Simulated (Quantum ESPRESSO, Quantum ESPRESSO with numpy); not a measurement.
# BN under biaxial strain, [001] free, part 3 of 3

How do the gap, the valleys and the masses of BN change in a film strained to its substrate, grown along [001]? The cell was relaxed beforehand at this level; its volume lies 1.5 % under that of the starting entry.

Quantum ESPRESSO 7.5; DFT PBEsol, scalar-relativistic, plane waves, GBRV ultrasoft pseudopotentials.

So far, gap (eV): step 4 (band edges, strain +0 %) 4.29; step 8 (strain 0.005) 4.15; step 10 (strain -0.01) 4.17; step 12 (strain 0.01) 4.02; step 14 (strain -0.015) 4.11.

### Step 16. Band edges, strain +1.5 %

The input, bands.in:

```
&CONTROL
  verbosity = 'high'
  calculation = 'bands'
  prefix      = 'x'
  outdir      = './tmp'
  pseudo_dir  = './pseudo'
/
&SYSTEM
  nbnd = 12
  ibrav       = 0
  nat         = 2
  ntyp        = 2
  ecutwfc     = 45.0
  ecutrho     = 270.0
  occupations = 'smearing'
  smearing    = 'gaussian'
  degauss     = 0.001
/
&ELECTRONS
  diago_full_acc = .true.
  diago_thr_init = 1.0d-9
  conv_thr         = 1.0d-10
  mixing_beta      = 0.7
  electron_maxstep = 100
/
ATOMIC_SPECIES
 B      10.8100  B.upf
 N      14.0070  N.upf
CELL_PARAMETERS angstrom
     0.000000000    1.830735819    1.791207388
     1.830735819    0.000000000    1.791207388
     1.830735819    1.830735819    0.000000000
ATOMIC_POSITIONS crystal
 B      0.000000000   0.000000000   0.000000000
 N      0.250000000   0.250000000   0.250000000
K_POINTS crystal
 265
   0.000000000  0.500000000  0.500000000 1
   0.000000000  0.511654826  0.511654826 1
   0.011654826  0.500000000  0.511654826 1
   0.011403180  0.511403180  0.500000000 1
   0.008241207  0.508241207  0.516482413 1
  -0.008241207  0.508241207  0.500000000 1
   0.008063266  0.516304473  0.508241207 1
  -0.008063266  0.500177940  0.508241207 1
      [... 257 more points cut here ...]
```

On the command line:

```
$ OMP_NUM_THREADS=1 mpirun -n 3 pw.x -nk 3 -in bands.in > bands.out
```

What it wrote:

```text
[banner, memory and clock lines left out]
Program PWSCF v.7.5

     Atomic positions and unit cell read from directory:
     ./tmp/x.save/

     Message from routine setup:
     using ibrav=0 with symmetry is DISCOURAGED, use correct ibrav instead

     G-vector sticks info

     bravais-lattice index     =            0
     lattice parameter (alat)  =       4.8401  a.u.
     unit-cell volume          =      81.0259 (a.u.)^3
     number of atoms/cell      =            2
     number of atomic types    =            2
     number of electrons       =         8.00
[...]
31.0594  37.5953  43.8746  44.4483

          k = 0.6995 0.0163-0.0000 (   424 PWs)   bands (ev):

    -3.7242   1.9056   6.0968   6.1003  15.2815  20.0547  28.3026  28.6432
    31.0601  37.5819  43.8189  44.4277

          k = 0.6995 0.0000 0.0163 (   424 PWs)   bands (ev):

    -3.7243   1.9057   6.0938   6.1025  15.2818  20.0549  28.3175  28.6347
    31.0602  37.5807  43.8505  44.3843

     [... levels at further points cut ...]
          k = 0.0173-0.0188-0.0170 (   411 PWs)   bands (ev):

    -9.1777  10.7281  10.7817  10.9675  19.4862  19.6365  19.6422  20.9508
    35.0511  37.1982  37.9049  38.8782

     XML data file, pseudopotentials, collected wavefunctions
```

The job ended after 10 s (3 MPI ranks of Intel Xeon at 2.80GHz (Skylake/Cascade Lake), shared host; peak memory 0.19 GiB).

Principal masses from central differences at 0.008 and 0.03 1/Å; none where several bands meet, where no mass tensor could be fitted or where the gap at the point is too small for a parabola; 0.04 and 0.08 1/Å away from Γ, extrapolated to zero step, since the plane-wave count jumps with k; further search points (duplicates, points on the flank of a listed extremum, points without a mass tensor) are left out. Band extrema:

| band | point | k1 | k2 | k3 | valleys in the zone | degeneracy | E - E_VBM (eV) | direct gap there (eV) | m1 (m_e) | m2 (m_e) | m3 (m_e) | DOS mass of one valley (m_e) | conductivity mass (m_e) | non-parabolicity (1/eV) |
| --- | --- | --- | --- | --- | --- | --- | --- | --- | --- | --- | --- | --- | --- | --- |
| conduction | (0,0.5,0.5) | 0 | 0.5 | 0.5 | 2 | 1 | 4.257 | 9.15 | 0.292 | 0.297 | 0.912 | 0.429 | 0.38 | - |
| conduction | (0.5,0.5,0) | 0.5 | 0.5 | 0 | 1 | 1 | 3.887 | 9.078 | 0.298 | 0.298 | 0.86 | 0.425 | 0.382 | - |
| valence | Γ | 0 | 0 | 0 | 1 | 1 | 0 | 8.459 | 0.511 | 0.514 | 0.514 | 0.513 | 0.513 | - |

The gap is 3.887 eV, -404 meV against the first member of the series.

### Step 17. Cell, strain -2 %

The input, scf.in:

```
&CONTROL
  calculation = 'scf'
  prefix      = 'x'
  outdir      = './tmp'
  pseudo_dir  = './pseudo'
  tprnfor     = .true.
  tstress     = .true.
/
&SYSTEM
  ibrav       = 0
  nat         = 2
  ntyp        = 2
  ecutwfc     = 45.0
  ecutrho     = 270.0
  occupations = 'smearing'
  smearing    = 'gaussian'
  degauss     = 0.001
/
&ELECTRONS
  conv_thr         = 1.0d-10
  mixing_beta      = 0.7
  electron_maxstep = 100
/
ATOMIC_SPECIES
 B      10.8100  B.upf
 N      14.0070  N.upf
CELL_PARAMETERS angstrom
     0.000000000    1.767606998    1.820137862
     1.767606998    0.000000000    1.820137862
     1.767606998    1.767606998    0.000000000
ATOMIC_POSITIONS crystal
 B      0.000000000   0.000000000   0.000000000
 N      0.250000000   0.250000000   0.250000000
K_POINTS automatic
 8 8 8 0 0 0
```

On the command line:

```
$ OMP_NUM_THREADS=1 mpirun -n 3 pw.x -nk 3 -in scf.in > scf.out
```

What it wrote:

```text
[banner, memory and clock lines left out]
Program PWSCF v.7.5

     Message from routine setup:
     using ibrav=0 with symmetry is DISCOURAGED, use correct ibrav instead

     G-vector sticks info

     bravais-lattice index     =            0
     lattice parameter (alat)  =       4.7946  a.u.
     unit-cell volume          =      76.7542 (a.u.)^3
     number of atoms/cell      =            2
     number of atomic types    =            2
[...]
Total force =     0.000000     Total SCF correction =     0.000000

     Computing stress (Cartesian axis) and pressure

          total   stress  (Ry/bohr**3)                   (kbar)     P=      127.90
   0.00130391  -0.00000000   0.00000000          191.81       -0.00        0.00
  -0.00000000   0.00130391   0.00000000           -0.00      191.81        0.00
   0.00000000   0.00000000   0.00000052            0.00        0.00        0.08

     XML data file, charge density, pseudopotentials, collected wavefunctions
[key lines of the parts left out:]
!    total energy              =     -26.64607553 Ry
the Fermi energy is    15.7206 ev
convergence has been achieved in   8 iterations
```

Wall time 3.9 s (3 MPI ranks); peak memory 0.19 GiB.

With a free strain of +0.91 %, built into this cell, the stress on the free axis is gone.

### Step 18. Band edges, strain -2 %

The input, bands.in:

```
&CONTROL
  verbosity = 'high'
  calculation = 'bands'
  prefix      = 'x'
  outdir      = './tmp'
  pseudo_dir  = './pseudo'
/
&SYSTEM
  nbnd = 12
  ibrav       = 0
  nat         = 2
  ntyp        = 2
  ecutwfc     = 45.0
  ecutrho     = 270.0
  occupations = 'smearing'
  smearing    = 'gaussian'
  degauss     = 0.001
/
&ELECTRONS
  diago_full_acc = .true.
  diago_thr_init = 1.0d-9
  conv_thr         = 1.0d-10
  mixing_beta      = 0.7
  electron_maxstep = 100
/
ATOMIC_SPECIES
 B      10.8100  B.upf
 N      14.0070  N.upf
CELL_PARAMETERS angstrom
     0.000000000    1.767606998    1.820137862
     1.767606998    0.000000000    1.820137862
     1.767606998    1.767606998    0.000000000
ATOMIC_POSITIONS crystal
 B      0.000000000   0.000000000   0.000000000
 N      0.250000000   0.250000000   0.250000000
K_POINTS crystal
 318
   0.000000000  0.500000000  0.500000000 1
   0.000000000  0.511252936  0.511252936 1
   0.011252936  0.500000000  0.511252936 1
   0.011587358  0.511587358  0.500000000 1
   0.007957027  0.507957027  0.515914054 1
  -0.007957027  0.507957027  0.500000000 1
   0.008193499  0.516150526  0.507957027 1
  -0.008193499  0.499763528  0.507957027 1
      [... 310 more points cut here ...]
```

On the command line:

```
$ OMP_NUM_THREADS=1 mpirun -n 3 pw.x -nk 3 -in bands.in > bands.out
```

What it wrote:

```text
[banner, memory and clock lines left out]
Program PWSCF v.7.5

     Atomic positions and unit cell read from directory:
     ./tmp/x.save/

     Message from routine setup:
     using ibrav=0 with symmetry is DISCOURAGED, use correct ibrav instead

     G-vector sticks info

     bravais-lattice index     =            0
     lattice parameter (alat)  =       4.7946  a.u.
     unit-cell volume          =      76.7542 (a.u.)^3
     number of atoms/cell      =            2
     number of atomic types    =            2
     number of electrons       =         8.00
[...]
33.2175  39.7008  45.3518  46.1907

          k = 0.7177 0.0162-0.0000 (   392 PWs)   bands (ev):

    -2.9322   2.6776   6.4683   6.4797  15.9186  20.8316  29.9717  30.4490
    33.2174  39.6847  45.3276  46.1226

          k = 0.7177 0.0000 0.0162 (   392 PWs)   bands (ev):

    -2.9320   2.6775   6.4712   6.4780  15.9181  20.8311  29.9548  30.4568
    33.2170  39.6865  45.2982  46.1730

     [... levels at further points cut ...]
          k = 0.0657 0.0284-0.0187 (   388 PWs)   bands (ev):

    -8.8475  11.2606  11.5069  11.7568  20.5716  20.8343  21.1507  22.9224
    36.6764  37.9806  38.7479  39.9797

     XML data file, pseudopotentials, collected wavefunctions
```

Run time: 10 s. Hardware: 3 MPI ranks; peak memory 0.19 GiB; 29 s of CPU time.

Principal masses from central differences at 0.008 and 0.03 1/Å; none where several bands meet, where no mass tensor could be fitted or where the gap at the point is too small for a parabola; 0.04 and 0.08 1/Å away from Γ, extrapolated to zero step, since the plane-wave count jumps with k; further search points (duplicates, points on the flank of a listed extremum, points without a mass tensor) are left out. Band extrema:

| band | point | k1 | k2 | k3 | valleys in the zone | degeneracy | E - E_VBM (eV) | direct gap there (eV) | m1 (m_e) | m2 (m_e) | m3 (m_e) | DOS mass of one valley (m_e) | conductivity mass (m_e) | non-parabolicity (1/eV) |
| --- | --- | --- | --- | --- | --- | --- | --- | --- | --- | --- | --- | --- | --- | --- |
| conduction | (0,0.5,0.5) | 0 | 0.5 | 0.5 | 2 | 1 | 4.049 | 9.41 | 0.29 | 0.298 | 0.853 | 0.419 | 0.376 | - |
| conduction | (0.5,0.5,0) | 0.5 | 0.5 | 0 | 1 | 1 | 4.581 | 9.535 | 0.289 | 0.289 | 0.924 | 0.426 | 0.375 | - |

The gap is 4.049 eV, -242 meV against the first member of the series.

### Step 19. Cell, strain +2 %

Changes to scf.in since step 17:

```diff
@@ -27,5 +27,5 @@
 CELL_PARAMETERS angstrom
-     0.000000000    1.767606998    1.820137862
-     1.767606998    0.000000000    1.820137862
-     1.767606998    1.767606998    0.000000000
+     0.000000000    1.839754222    1.786999363
+     1.839754222    0.000000000    1.786999363
+     1.839754222    1.839754222    0.000000000
 ATOMIC_POSITIONS crystal
```

On the command line:

```
$ OMP_NUM_THREADS=1 mpirun -n 3 pw.x -nk 3 -in scf.in > scf.out
```

What it wrote:

```text
[banner, memory and clock lines left out]
Program PWSCF v.7.5

     Message from routine setup:
     using ibrav=0 with symmetry is DISCOURAGED, use correct ibrav instead

     G-vector sticks info

     bravais-lattice index     =            0
     lattice parameter (alat)  =       4.8467  a.u.
     unit-cell volume          =      81.6339 (a.u.)^3
     number of atoms/cell      =            2
     number of atomic types    =            2
[...]
Total force =     0.000000     Total SCF correction =     0.000000

     Computing stress (Cartesian axis) and pressure

          total   stress  (Ry/bohr**3)                   (kbar)     P=     -110.39
  -0.00112534   0.00000000   0.00000000         -165.54        0.00        0.00
   0.00000000  -0.00112534  -0.00000000            0.00     -165.54       -0.00
   0.00000000  -0.00000000  -0.00000054            0.00       -0.00       -0.08

     XML data file, charge density, pseudopotentials, collected wavefunctions
[key lines of the parts left out:]
!    total energy              =     -26.64627840 Ry
the Fermi energy is    14.3543 ev
convergence has been achieved in   8 iterations
```

Run time: 4.4 s. Hardware: 3 MPI ranks; peak memory 0.19 GiB; 11 s of CPU time.

With a free strain of -0.92 %, built into this cell, the stress on the free axis is gone.

### Step 20. Band edges, strain +2 %

The input, bands.in:

```
&CONTROL
  verbosity = 'high'
  calculation = 'bands'
  prefix      = 'x'
  outdir      = './tmp'
  pseudo_dir  = './pseudo'
/
&SYSTEM
  nbnd = 12
  ibrav       = 0
  nat         = 2
  ntyp        = 2
  ecutwfc     = 45.0
  ecutrho     = 270.0
  occupations = 'smearing'
  smearing    = 'gaussian'
  degauss     = 0.001
/
&ELECTRONS
  diago_full_acc = .true.
  diago_thr_init = 1.0d-9
  conv_thr         = 1.0d-10
  mixing_beta      = 0.7
  electron_maxstep = 100
/
ATOMIC_SPECIES
 B      10.8100  B.upf
 N      14.0070  N.upf
CELL_PARAMETERS angstrom
     0.000000000    1.839754222    1.786999363
     1.839754222    0.000000000    1.786999363
     1.839754222    1.839754222    0.000000000
ATOMIC_POSITIONS crystal
 B      0.000000000   0.000000000   0.000000000
 N      0.250000000   0.250000000   0.250000000
K_POINTS crystal
 265
   0.000000000  0.500000000  0.500000000 1
   0.000000000  0.511712239  0.511712239 1
   0.011712239  0.500000000  0.511712239 1
   0.011376391  0.511376391  0.500000000 1
   0.008281804  0.508281804  0.516563607 1
  -0.008281804  0.508281804  0.500000000 1
   0.008044323  0.516326127  0.508281804 1
  -0.008044323  0.500237480  0.508281804 1
      [... 257 more points cut here ...]
```

On the command line:

```
$ OMP_NUM_THREADS=1 mpirun -n 3 pw.x -nk 3 -in bands.in > bands.out
```

What it wrote:

```text
[banner, memory and clock lines left out]
Program PWSCF v.7.5

     Atomic positions and unit cell read from directory:
     ./tmp/x.save/

     Message from routine setup:
     using ibrav=0 with symmetry is DISCOURAGED, use correct ibrav instead

     G-vector sticks info

     bravais-lattice index     =            0
     lattice parameter (alat)  =       4.8467  a.u.
     unit-cell volume          =      81.6339 (a.u.)^3
     number of atoms/cell      =            2
     number of atomic types    =            2
     number of electrons       =         8.00
[...]
30.7621  37.2786  43.5806  44.3337

          k = 0.6970 0.0163 0.0000 (   424 PWs)   bands (ev):

    -3.8277   1.8028   6.0492   6.0548  15.1984  19.9541  28.0013  28.4432
    30.7633  37.2660  43.5265  44.3136

          k = 0.6970 0.0000 0.0163 (   424 PWs)   bands (ev):

    -3.8279   1.8028   6.0461   6.0568  15.1988  19.9545  28.0170  28.4361
    30.7633  37.2643  43.5562  44.2690

     [... levels at further points cut ...]
          k = 0.0175-0.0189-0.0169 (   411 PWs)   bands (ev):

    -9.2108  10.5905  10.6432  10.8917  19.3029  19.5040  19.5093  20.7142
    34.7995  36.8346  37.6527  38.6805

     XML data file, pseudopotentials, collected wavefunctions
```

Elapsed: 9.5 s, on 3 MPI ranks; peak memory 0.19 GiB; 26 s of CPU time.

Principal masses from central differences at 0.008 and 0.03 1/Å; none where several bands meet, where no mass tensor could be fitted or where the gap at the point is too small for a parabola; 0.04 and 0.08 1/Å away from Γ, extrapolated to zero step, since the plane-wave count jumps with k; further search points (duplicates, points on the flank of a listed extremum, points without a mass tensor) are left out. Band extrema:

| band | point | k1 | k2 | k3 | valleys in the zone | degeneracy | E - E_VBM (eV) | direct gap there (eV) | m1 (m_e) | m2 (m_e) | m3 (m_e) | DOS mass of one valley (m_e) | conductivity mass (m_e) | non-parabolicity (1/eV) |
| --- | --- | --- | --- | --- | --- | --- | --- | --- | --- | --- | --- | --- | --- | --- |
| conduction | (0,0.5,0.5) | 0 | 0.5 | 0.5 | 2 | 1 | 4.248 | 9.113 | 0.291 | 0.298 | 0.924 | 0.431 | 0.381 | - |
| conduction | (0.5,0.5,0) | 0.5 | 0.5 | 0 | 1 | 1 | 3.761 | 9.019 | 0.3 | 0.3 | 0.852 | 0.425 | 0.383 | - |
| valence | Γ | 0 | 0 | 0 | 1 | 1 | 0 | 8.351 | 0.51 | 0.513 | 0.513 | 0.512 | 0.512 | - |

The gap is 3.761 eV, -530 meV against the first member of the series.

### Step 21. The series

This step: DFT PBEsol, scalar-relativistic, plane waves, GBRV ultrasoft pseudopotentials (Quantum ESPRESSO with numpy post-processing).

In-plane strain imposed, axis 001 free. Series, by row:

| imposed strain | strain of the first free axis | strain of the second free axis | pressure (GPa) | volume (Å³/atom) | gap (eV) | VBM | CBM | electron conductivity mass (m_e) | hole conductivity mass (m_e) | next valence level below the top (eV) | next conduction valley above the bottom (eV) |
| --- | --- | --- | --- | --- | --- | --- | --- | --- | --- | --- | --- |
| -0.02 | 0.00912 | - | 12.79 | 5.687 | 4.049 | Γ | (0,0.5,0.5) | 0.376 | - | - | 0.5321 |
| -0.015 | 0.00687 | - | 9.42 | 5.732 | 4.111 | Γ | (0,0.5,0.5) | 0.377 | - | - | 0.3952 |
| -0.01 | 0.00461 | - | 6.17 | 5.778 | 4.172 | Γ | (0,0.5,0.5) | 0.377 | 0.695 | - | 0.2608 |
| -0.005 | 0.0023 | - | 3.04 | 5.823 | 4.232 | Γ | (0,0.5,0.5) | 0.378 | 0.746 | 0.0739 | 0.1289 |
| 0 | 3.00e-5 | - | 0.01 | 5.868 | 4.291 | Γ | (0,-0.5,-0.5) | 0.379 | 0.658 | - | - |
| 0.005 | -0.00228 | - | -2.9 | 5.913 | 4.153 | Γ | (0.5,0.5,0) | 0.379 | 0.516 | 0.0709 | 0.1255 |
| 0.01 | -0.00461 | - | -5.71 | 5.958 | 4.018 | Γ | (0.5,0.5,0) | 0.381 | 0.514 | - | 0.2491 |
| 0.015 | -0.00692 | - | -8.43 | 6.003 | 3.887 | Γ | (0.5,0.5,0) | 0.382 | 0.513 | - | 0.3694 |
| 0.02 | -0.00925 | - | -11.04 | 6.048 | 3.761 | Γ | (0.5,0.5,0) | 0.383 | 0.512 | - | 0.4872 |

### Step 22. Results

```json
{"strain -2 %": "gap 4.049 eV, electron conductivity mass 0.376 mₑ", "strain -1.5 %": "gap 4.111 eV, electron conductivity mass 0.377 mₑ", "strain -1 %": "gap 4.172 eV, electron conductivity mass 0.377 mₑ", "strain -0.5 %": "gap 4.232 eV, electron conductivity mass 0.378 mₑ", "strain +0 %": "gap 4.291 eV, electron conductivity mass 0.379 mₑ", "strain +0.5 %": "gap 4.153 eV, electron conductivity mass 0.379 mₑ", "strain +1 %": "gap 4.018 eV, electron conductivity mass 0.381 mₑ", "strain +1.5 %": "gap 3.887 eV, electron conductivity mass 0.382 mₑ", "strain +2 %": "gap 3.761 eV, electron conductivity mass 0.383 mₑ"}
```

**Reading.** Under compression the gap changes by -121 meV for each per cent of compression (line through 5 points, worst residual 1 meV). Under tension the gap changes by -265 meV for each per cent of tension (line through 5 points, worst residual 4 meV). At small strain the free axis responds with -0.46 times the imposed strain, which is −2C12/C11 in a cubic crystal. The strain splits the valence top: the next level lies 74 meV below it at -0.5 % and 71 meV below it at +0.5 %. Without spin–orbit coupling, spacings that are not well above its splitting, and the hole masses, are not those of the real crystal. The structure type is kept, and no dislocations or phase changes relieve the strain. The electron mass in the table averages three directions; which valleys are lowest decides the masses in and across the plane. Masses in the series are curvatures where the edge is a single band and thermal averages where it is degenerate or crowded, so they are not all alike in kind. Semilocal functionals usually give gaps that are too small, and light masses that are too light along with them.

[Launcher and loader lines and one remark on files are left out of these logs.]

[Logs are printed without paths, hosts, clocks, repeated set-up lines and the standing remarks that a program may print on its own settings, such as how far it seeks lower states.]

[Hosts, paths, dates, database ids (printed as entryN), source tags and the programs' standing remarks are cut or masked in the printed files.]
